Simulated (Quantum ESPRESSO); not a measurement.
# Monolayer H-MoSe2: surface electronic structure, part 4 of 5

Aim: the bands that angle-resolved photoemission would see on monolayer H-MoSe2, and the vacuum level.

What experiments report for this system:
- Band energy, valence band maximum at K minus that at Gamma: 0.44 eV (micro-ARPES; exfoliated monolayer, graphene cap, graphite support; 110 K; Monolayer on graphite with graphene cap; analyzer energy resolution about 50 meV). “Determination of band offsets, hybridization, and exciton binding in 2D semiconductor heterostructures”, 2017, pmc:5298850.
- Spin–orbit splitting, valence band splitting at K: 180 meV (ARPES (earlier work); monolayer MoSe2; rounded literature value quoted for comparison). Quoted in “Electronic Structure, Surface Doping, and Optical Response in Epitaxial WSe2 Thin Films”, 2016, arxiv:1603.06308.
- Work function, local work function difference between wire and hole regions (not absolute): 0.16 eV (field emission resonance spectroscopy with STM; MBE-grown islands on hBN nanomesh on Ru(0001); 77 K; Work function difference approximated from first field emission resonance peak; modulation imposed by underlying hBN/Ru moiré, not an absolute work function). “Band gap renormalization and work function tuning in MoSe2/hBN/Ru(0001) heterostructures”, 2016, arxiv:1609.01777.

Quantum ESPRESSO 7.5; DFT, PBEsol, plane waves, ultrasoft GBRV pseudopotentials, scalar-relativistic (the session's first sound run).

So far, gap on the k-mesh (eV): step 2 (relaxing the atoms) 1.50; step 3 (self-consistent run) 1.50.

## 5. Bands by layer (continued)

Peaks of A(k,E) at the labelled points: for each region the eleven nearest the zero at most, each over 6 % of that point's highest, and the highest may be left out; weight and spread sum the levels within three half widths or 0.3 eV, so near peaks share levels. Peaks of the spectral function, the first 40 of 78 rows:

```
point  weight on  E (eV)  A (1/eV)  weight near the peak  rms spread of levels (eV)
    K      total   -5.12     1.879                     2                      0.275
    K      total   -4.58     2.057                     3                      0.443
    K      total   -4.06     2.059                     2                      0.268
    K      total   -3.42     2.102                     2                      0.231
    K      total   -2.98     2.028                     2                      0.231
    K      total   -2.08     1.763                     1                          0
    K      total       0     1.674                     1                          0
    K      total     1.5      1.71                     1                          0
    K      total    2.66     1.866                     2                      0.272
    K      total     3.2     1.853                     2                      0.272
    K        top   -5.12      0.51                 0.593                      0.273
    K        top   -4.58     0.656                  0.89                       0.43
    K        top   -4.06     0.613                 0.627                      0.268
    K        top    -3.4     0.571                 0.652                      0.224
    K        top   -2.96     0.757                 0.652                      0.224
    K        top   -2.08     0.498                  0.28                          0
    K        top       0     0.192                  0.11                          0
    K        top     1.5     0.109                 0.053                          0
    K        top    2.66     0.484                 0.421                      0.256
    K        top    3.18     0.286                 0.421                      0.256
    K     middle   -5.14     0.189                 0.154                      0.259
    K     middle   -4.58     0.147                  0.29                      0.488
    K     middle   -4.04     0.285                 0.189                      0.239
    K     middle   -3.42     0.526                 0.322                      0.098
    K     middle   -2.08     0.233                 0.129                          0
    K     middle       0     0.984                 0.603                          0
    K     middle     1.5     0.854                 0.511                          0
    K     middle    2.68     0.463                 0.718                      0.246
    K     middle     3.2     0.878                 0.718                      0.246
    Γ      total    -5.5     1.623                     1                          0
    Γ      total   -2.18     3.678                     3                      0.181
    Γ      total   -1.86     2.633                     3                      0.181
    Γ      total   -1.18     3.534                     2                          0
    Γ      total   -0.24     1.822                     1                          0
    Γ      total       3     4.422                     4                      0.142
    Γ      total    3.18     4.434                     4                      0.142
    Γ        top    -5.5     0.343                 0.212                          0
    Γ        top   -2.16     0.509                 0.549                      0.189
    Γ        top   -1.82      0.65                 0.549                      0.189
    Γ        top   -1.18     0.641                 0.352                          0
```

States with weight above 0.08 nearest the zero at K of the zone, within the window kept, -5.8 to 4.3 eV (levels that the program groups as degenerate share a row):

```
E (eV)  weight, total  weight, top  weight, middle
 -5.14           1.00         0.26            0.10
 -4.59           1.00         0.33            0.05
 -4.06           1.00         0.30            0.14
 -3.42           1.00         0.25            0.31
 -2.96           1.00         0.41            0.01
 -2.09           1.00         0.28            0.13
  0.00           1.00         0.11            0.60
  1.50           1.00         0.05            0.51
  2.65           1.00         0.28            0.21
  3.20           1.00         0.14            0.51
```

States with weight above 0.08 nearest the zero at Γ of the zone, within the window kept, -5.8 to 4.3 eV (levels that the program groups as degenerate share a row):

```
E (eV)  weight, total  weight, top  weight, middle
 -5.50           1.00         0.21            0.36
 -2.20           2.00         0.23            0.98
 -1.82           1.00         0.32            0.04
 -1.18           2.00         0.35            0.40
 -0.24           1.00         0.21            0.21
  2.94           2.00         0.62            0.23
  3.23           2.00         0.70            0.39
```

States with weight above 0.08 nearest the zero at M of the zone, within the window kept, -5.8 to 4.3 eV (levels that the program groups as degenerate share a row):

| E (eV) | weight, total | weight, top | weight, middle |
| --- | --- | --- | --- |
| -4.82 | 1.00 | 0.35 | 0.05 |
| -3.88 | 1.00 | 0.22 | 0.33 |
| -2.82 | 1.00 | 0.22 | 0.15 |
| -1.86 | 1.00 | 0.31 | 0.10 |
| -0.71 | 1.00 | 0.17 | 0.34 |
| -0.65 | 1.00 | 0.34 | 0.09 |
| 1.95 | 1.00 | 0.06 | 0.72 |
| 2.38 | 1.00 | 0.10 | 0.50 |
| 3.62 | 1.00 | 0.22 | 0.17 |
| 4.18 | 1.00 | 0.31 | 0.18 |

## 6. With spin–orbit coupling: self-consistent run

This step: DFT, PBEsol, plane waves, norm-conserving PseudoDojo pseudopotentials, with spin-orbit coupling (Quantum ESPRESSO 7.5).

Spin–orbit coupling splits and shifts levels of heavy atoms, so the bands are solved again with spinors.

scf.in

```
&control
  calculation = 'scf'
  prefix = 'pes'
  outdir = './tmp'
  pseudo_dir = './pp'
  tprnfor = .true.
/
&system
  ibrav = 0
  nat = 3
  ntyp = 2
  ecutwfc = 86.0
  ecutrho = 344.0
  occupations = 'smearing'
  nbnd = 62
  smearing = 'fd'
  degauss = 0.00147
  noncolin = .true.
  lspinorb = .true.
/
&electrons
  conv_thr = 1.8e-08
  mixing_beta = 0.3
  electron_maxstep = 120
  mixing_mode = 'local-TF'
/
ATOMIC_SPECIES
Se 78.9710 Se.upf
Mo 95.9500 Mo.upf
CELL_PARAMETERS angstrom
 3.292001890 0.000000000 0.000000000
 -1.646000940 2.850955940 0.000000000
 0.000000000 0.000000000 18.225536390
ATOMIC_POSITIONS crystal
Se 0.000000000 0.000000000 0.590462890
Mo 0.333333330 0.666666670 0.499942800
Se 0.000000000 0.000000000 0.409416980
K_POINTS automatic
12 12 1 0 0 0
```

On the command line:

```bash
$ OMP_NUM_THREADS=1 mpirun -n 4 pw.x -nk 4 -in scf.in > scf.out
```

What it wrote:

```text
[banner, memory and clock lines left out]
Program PWSCF v.7.5 starts

          URL

     Message from routine setup:
     using ibrav=0 with symmetry is DISCOURAGED, use correct ibrav instead

     G-vector sticks info

     bravais-lattice index     =            0
     lattice parameter (alat)  =       6.2210  a.u.
     unit-cell volume          =    1154.3234 (a.u.)^3
     number of atoms/cell      =            3
     number of atomic types    =            2
     number of electrons       =        46.00
     number of Kohn-Sham states=           62
     kinetic-energy cutoff     =      86.0000  Ry
     charge density cutoff     =     344.0000  Ry
     scf convergence threshold =      1.8E-08
     mixing beta               =       0.3000
     number of iterations used =            8  local-TF  mixing
     Exchange-correlation= PBESOL
                           (   1   4  10   8   0   0   0)
     Non magnetic calculation with spin-orbit

     celldm(1)=   6.220982  celldm(2)=   0.000000  celldm(3)=   0.000000
     celldm(4)=   0.000000  celldm(5)=   0.000000  celldm(6)=   0.000000

     crystal axes: (cart. coord. in units of alat)
               a(1) = (   1.000000   0.000000   0.000000 )
               a(2) = (  -0.500000   0.866025   0.000000 )
               a(3) = (   0.000000   0.000000   5.536308 )

     reciprocal axes: (cart. coord. in units 2 pi/alat)
               b(1) = (  1.000000  0.577351 -0.000000 )
               b(2) = (  0.000000  1.154701  0.000000 )
               b(3) = (  0.000000 -0.000000  0.180626 )

     PseudoPot. # 1 for Se read from file:
     ./pp/Se.upf
     Pseudo is Norm-conserving + core correction, Zval = 16.0
     Generated using ONCVPSP code by D. R. Hamann
     Using radial grid of 1214 points, 10 beta functions with:
                l(1) =   0
                l(2) =   0
                l(3) =   1
                l(4) =   1
                l(5) =   1
                l(6) =   1
                l(7) =   2
                l(8) =   2
                l(9) =   2
               l(10) =   2

     PseudoPot. # 2 for Mo read from file:
     ./pp/Mo.upf
     Pseudo is Norm-conserving + core correction, Zval = 14.0
     Generated using ONCVPSP code by D. R. Hamann
     Using radial grid of 1640 points, 10 beta functions with:
                l(1) =   0
                l(2) =   0
                l(3) =   1
                l(4) =   1
                l(5) =   1
                l(6) =   1
                l(7) =   2
                l(8) =   2
                l(9) =   2
               l(10) =   2

     atomic species   valence    mass     pseudopotential
     Se               16.00    78.97100     Se( 1.00)
     Mo               14.00    95.95000     Mo( 1.00)

      6 Sym. Ops. (no inversion) found

   Cartesian axes

     site n.     atom                  positions (alat units)
         1        Se     tau(   1) = (   0.0000000   0.0000000   3.2689844  )
         2        Mo     tau(   2) = (  -0.0000000   0.5773500   2.7678373  )
         3        Se     tau(   3) = (   0.0000000   0.0000000   2.2666585  )

     number of k points=    19  Fermi-Dirac smearing, width (Ry)=  0.0015
                       cart. coord. in units 2pi/alat
        k(    1) = (   0.0000000   0.0000000   0.0000000), wk =   0.0069444
        k(    2) = (   0.0000000   0.0962251   0.0000000), wk =   0.0416667
        k(    3) = (   0.0000000   0.1924502   0.0000000), wk =   0.0416667
        k(    4) = (   0.0000000   0.2886753   0.0000000), wk =   0.0416667
        k(    5) = (   0.0000000   0.3849004   0.0000000), wk =   0.0416667
        k(    6) = (   0.0000000   0.4811254   0.0000000), wk =   0.0416667
        k(    7) = (   0.0000000  -0.5773505   0.0000000), wk =   0.0208333
        k(    8) = (   0.0833333   0.1443376   0.0000000), wk =   0.0416667
        k(    9) = (   0.0833333   0.2405627   0.0000000), wk =   0.0833333
        k(   10) = (   0.0833333   0.3367878   0.0000000), wk =   0.0833333
        k(   11) = (   0.0833333   0.4330129   0.0000000), wk =   0.0833333
        k(   12) = (   0.0833333   0.5292380   0.0000000), wk =   0.0833333
        k(   13) = (   0.1666667   0.2886753   0.0000000), wk =   0.0416667
        k(   14) = (   0.1666667   0.3849004   0.0000000), wk =   0.0833333
        k(   15) = (   0.1666667   0.4811254   0.0000000), wk =   0.0833333
        k(   16) = (   0.1666667   0.5773505   0.0000000), wk =   0.0416667
        k(   17) = (   0.2500000   0.4330129   0.0000000), wk =   0.0416667
        k(   18) = (   0.2500000   0.5292380   0.0000000), wk =   0.0833333
        k(   19) = (   0.3333333   0.5773505   0.0000000), wk =   0.0138889

     Dense  grid:   124583 G-vectors     FFT dimensions: (  40,  40, 216)

     Initial potential from superposition of free atoms

     starting charge      45.9986, renormalised to      46.0000

     negative rho (up, down):  1.421E-05 0.000E+00
     Starting wfcs are   56 randomized atomic wfcs +    6 random wfcs

     per-process dynamical memory:   322.8 Mb

     Self-consistent Calculation

     iteration #  1     ecut=    86.00 Ry     beta= 0.30
     Davidson diagonalization with overlap
     ethr =  1.00E-02,  avg # of iterations =  7.3

     Threshold (ethr) on eigenvalues was too large:
     Diagonalizing with lowered threshold

     Davidson diagonalization with overlap
     ethr =  6.10E-04,  avg # of iterations =  2.1

     total energy              =    -625.06974302 Ry
     estimated scf accuracy    <       0.28545137 Ry

     iteration #  2     ecut=    86.00 Ry     beta= 0.30
     Davidson diagonalization with overlap
     ethr =  6.21E-04,  avg # of iterations =  1.0

     total energy              =    -625.03490862 Ry
     estimated scf accuracy    <       0.11385209 Ry

     iteration #  3     ecut=    86.00 Ry     beta= 0.30
     Davidson diagonalization with overlap
     ethr =  2.48E-04,  avg # of iterations =  2.8

     total energy              =    -625.04559074 Ry
     estimated scf accuracy    <       0.02236813 Ry

     iteration #  4     ecut=    86.00 Ry     beta= 0.30
     Davidson diagonalization with overlap
     ethr =  4.86E-05,  avg # of iterations =  5.3

     total energy              =    -625.04164974 Ry
     estimated scf accuracy    <       0.02835449 Ry

     iteration #  5     ecut=    86.00 Ry     beta= 0.30
     Davidson diagonalization with overlap
     ethr =  4.86E-05,  avg # of iterations =  2.0

     total energy              =    -625.04570784 Ry
     estimated scf accuracy    <       0.00156676 Ry

     iteration #  6     ecut=    86.00 Ry     beta= 0.30
     Davidson diagonalization with overlap
     ethr =  3.41E-06,  avg # of iterations =  7.6

     total energy              =    -625.04566166 Ry
     estimated scf accuracy    <       0.00049196 Ry

     iteration #  7     ecut=    86.00 Ry     beta= 0.30
     Davidson diagonalization with overlap
     ethr =  1.07E-06,  avg # of iterations =  3.3

     total energy              =    -625.04557278 Ry
     estimated scf accuracy    <       0.00030933 Ry

     iteration #  8     ecut=    86.00 Ry     beta= 0.30
     Davidson diagonalization with overlap
     ethr =  6.72E-07,  avg # of iterations =  5.8

     negative rho (up, down):  8.115E-08 0.000E+00

     total energy              =    -625.04563846 Ry
     estimated scf accuracy    <       0.00023148 Ry

     iteration #  9     ecut=    86.00 Ry     beta= 0.30
     Davidson diagonalization with overlap
     ethr =  5.03E-07,  avg # of iterations =  4.5

     negative rho (up, down):  5.536E-04 0.000E+00

     total energy              =    -625.04566558 Ry
     estimated scf accuracy    <       0.00007537 Ry

     iteration # 10     ecut=    86.00 Ry     beta= 0.30
     Davidson diagonalization with overlap
     ethr =  1.64E-07,  avg # of iterations =  5.1

     negative rho (up, down):  1.475E-06 0.000E+00

     total energy              =    -625.04567772 Ry
     estimated scf accuracy    <       0.00003705 Ry

     iteration # 11     ecut=    86.00 Ry     beta= 0.30
     Davidson diagonalization with overlap
     ethr =  8.05E-08,  avg # of iterations =  5.9

     negative rho (up, down):  2.012E-05 0.000E+00

     total energy              =    -625.04569237 Ry
     estimated scf accuracy    <       0.00000373 Ry

     iteration # 12     ecut=    86.00 Ry     beta= 0.30
     Davidson diagonalization with overlap
     ethr =  8.10E-09,  avg # of iterations =  5.2

     negative rho (up, down):  7.174E-06 0.000E+00

     total energy              =    -625.04569306 Ry
     estimated scf accuracy    <       0.00000009 Ry

     iteration # 13     ecut=    86.00 Ry     beta= 0.30
     Davidson diagonalization with overlap
     ethr =  2.04E-10,  avg # of iterations =  2.1

     total energy              =    -625.04569359 Ry
     estimated scf accuracy    <       0.00000006 Ry

     iteration # 14     ecut=    86.00 Ry     beta= 0.30
     Davidson diagonalization with overlap
     ethr =  1.38E-10,  avg # of iterations =  2.5

     End of self-consistent calculation

          k = 0.0000 0.0000 0.0000 ( 15491 PWs)   bands (ev):

   -59.7684 -59.7684 -47.0323 -47.0323 -47.0320 -47.0320 -46.9815 -46.9815
   -46.9812 -46.9812 -46.1486 -46.1486 -46.1482 -46.1482 -46.1062 -46.1062
   -46.1052 -46.1052 -46.0833 -46.0833 -46.0822 -46.0822 -35.5677 -35.5677
   -33.1257 -33.1257 -32.9875 -32.9875 -13.4085 -13.4085 -12.3297 -12.3297
    -4.5958  -4.5958  -1.3432  -1.3432  -1.3078  -1.3078  -0.8922  -0.8922
    -0.3849  -0.3849  -0.1858  -0.1858   0.6799   0.6799   3.7081   3.7081
     3.9780   3.9780   4.0177   4.0177   4.2410   4.2410   5.6895   5.6895
     6.1365   6.1365   6.5771   6.5771   7.3367   7.3367

          k = 0.0000 0.0962 0.0000 ( 15508 PWs)   bands (ev):

   -59.7668 -59.7668 -47.0321 -47.0321 -47.0319 -47.0319 -46.9815 -46.9815
   -46.9812 -46.9812 -46.1484 -46.1484 -46.1480 -46.1480 -46.1062 -46.1062
   -46.1053 -46.1053 -46.0833 -46.0833 -46.0821 -46.0821 -35.5725 -35.5725
   -33.1274 -33.1274 -32.9997 -32.9997 -13.3118 -13.3118 -12.2786 -12.2786
    -4.4784  -4.4784  -1.5737  -1.5736  -1.2988  -1.2987  -1.1572  -1.1571
    -0.4594  -0.4594  -0.0816  -0.0816   0.6483   0.6483   3.5335   3.5335
     3.6684   3.6684   3.9856   3.9857   4.0408   4.0409   5.9078   5.9078
     6.2707   6.2707   6.8725   6.8726   7.6581   7.6581

          k = 0.0000 0.1925 0.0000 ( 15510 PWs)   bands (ev):

   -59.7624 -59.7624 -47.0318 -47.0318 -47.0317 -47.0317 -46.9815 -46.9815
   -46.9810 -46.9810 -46.1479 -46.1479 -46.1477 -46.1477 -46.1062 -46.1062
[...]
6.6514   6.6514   7.3489   7.3490   8.5402   8.5402

          k = 0.0000 0.2887 0.0000 ( 15528 PWs)   bands (ev):

[...]
7.2405   7.2405   7.8933   7.8934   9.0294   9.0295

          k = 0.0000 0.3849 0.0000 ( 15544 PWs)   bands (ev):

[...]
7.9145   7.9145   8.1905   8.1905   8.6035   8.6035

          k = 0.0000 0.4811 0.0000 ( 15590 PWs)   bands (ev):

[...]
8.1694   8.1694   8.2321   8.2321   9.0356   9.0356

          k = 0.0000-0.5774 0.0000 ( 15590 PWs)   bands (ev):

[...]
8.3024   8.3024   8.4511   8.4511   9.1595   9.1595

          k = 0.0833 0.1443 0.0000 ( 15533 PWs)   bands (ev):

[...]
6.5279   6.5289   7.2315   7.2319   8.3185   8.3242

          k = 0.0833 0.2406 0.0000 ( 15520 PWs)   bands (ev):

[...]
7.0179   7.0191   7.7308   7.7312   9.1745   9.1823

          k = 0.0833 0.3368 0.0000 ( 15565 PWs)   bands (ev):

[...]
7.6812   7.6817   8.3599   8.3639   8.9053   8.9242

          k = 0.0833 0.4330 0.0000 ( 15546 PWs)   bands (ev):

[...]
8.1599   8.1726   8.3396   8.3407   9.1425   9.1499

          k = 0.0833 0.5292 0.0000 ( 15556 PWs)   bands (ev):

[...]
8.6806   8.7004   8.7904   8.8025   9.3185   9.3189

          k = 0.1667 0.2887 0.0000 ( 15539 PWs)   bands (ev):

[...]
7.5954   7.5960   8.3213   8.3254   9.3459   9.3787

          k = 0.1667 0.3849 0.0000 ( 15548 PWs)   bands (ev):

[...]
8.2985   8.2989   8.5458   8.5846   9.0791   9.0797

          k = 0.1667 0.4811 0.0000 ( 15548 PWs)   bands (ev):

[...]
8.8959   8.9018   8.9780   8.9804   9.8270   9.8720

          k = 0.1667 0.5774 0.0000 ( 15570 PWs)   bands (ev):

[...]
9.3677   9.3810   9.4819   9.5016   9.7260   9.7275

          k = 0.2500 0.4330 0.0000 ( 15555 PWs)   bands (ev):

[...]
8.6413   8.6963   8.9860   8.9896   9.4597   9.4989

          k = 0.2500 0.5292 0.0000 ( 15544 PWs)   bands (ev):

[...]
3.6573   3.6735   3.7597   3.8965   5.2519   5.3200   7.2532   7.2991
     8.4671   8.5388   9.5749   9.5906  10.0928  10.1137

          k = 0.3333 0.5774 0.0000 ( 15507 PWs)   bands (ev):

   -59.7415 -59.7415 -47.0311 -47.0302 -47.0301 -47.0298 -46.9818 -46.9813
   -46.9812 -46.9798 -46.1463 -46.1456 -46.1454 -46.1453 -46.1076 -46.1063
   -46.1057 -46.1050 -46.0828 -46.0824 -46.0813 -46.0804 -35.6609 -35.6414
   -33.2115 -33.1713 -33.1527 -33.1391 -11.3540 -11.3052 -11.2282 -11.2253
    -4.3078  -4.1843  -3.7762  -3.6117  -3.2011  -3.1210  -2.5423  -2.5020
    -2.1524  -1.9548  -1.1950  -1.1688   0.8114   0.9970   2.3900   2.4117
     3.5516   3.5639   4.0231   4.1663   5.3866   5.4627   7.4653   7.5652
     7.7824   7.8021   9.9231   9.9499  10.7458  10.7831

     the Fermi energy is     1.5598 ev

!    total energy              =    -625.04569378 Ry
     estimated scf accuracy    <          8.5E-09 Ry
     smearing contrib. (-TS)   =      -0.00000000 Ry
     internal energy E=F+TS    =    -625.04569378 Ry

     The total energy is F=E-TS. E is the sum of the following terms:
     one-electron contribution =   -2650.53481519 Ry
     hartree contribution      =    1321.10706113 Ry
     xc contribution           =    -116.42882440 Ry
     ewald contribution        =     820.81088467 Ry

     convergence has been achieved in  14 iterations

     Forces acting on atoms (cartesian axes, Ry/au):

     atom    1 type  1   force =     0.00000000    0.00000000    0.00419314
     atom    2 type  2   force =     0.00000000    0.00000000   -0.00005733
     atom    3 type  1   force =    -0.00000000   -0.00000000   -0.00413580

     Total force =     0.005890     Total SCF correction =     0.000369

     XML data file, charge density, pseudopotentials, collected wavefunctions

                                        0.00s GPU  (     369 calls)
```

Run time: 3.9 min. Hardware: 4 MPI ranks of Arm Neoverse V2, shared host; 16 min of CPU time.

This step gave:

```
free energy       : -8504.1799 eV
Fermi energy      : 1.560 eV
gap on the k-mesh : 1.393 eV
```

(Part 4 of 5 ends here.)

[Logs are printed without paths, hosts, clocks, repeated set-up lines and the standing remarks that a program may print on its own settings, such as how far it seeks lower states.]

[Hosts, paths, dates, database ids (printed as entryN), source tags and the programs' standing remarks are cut or masked in the printed files.]

[Maps of the electrostatic potential energy from the unnamed code leave out the sawtooth potential of an applied field or a dipole correction, so their vacuum need not be flat; work functions include it.]
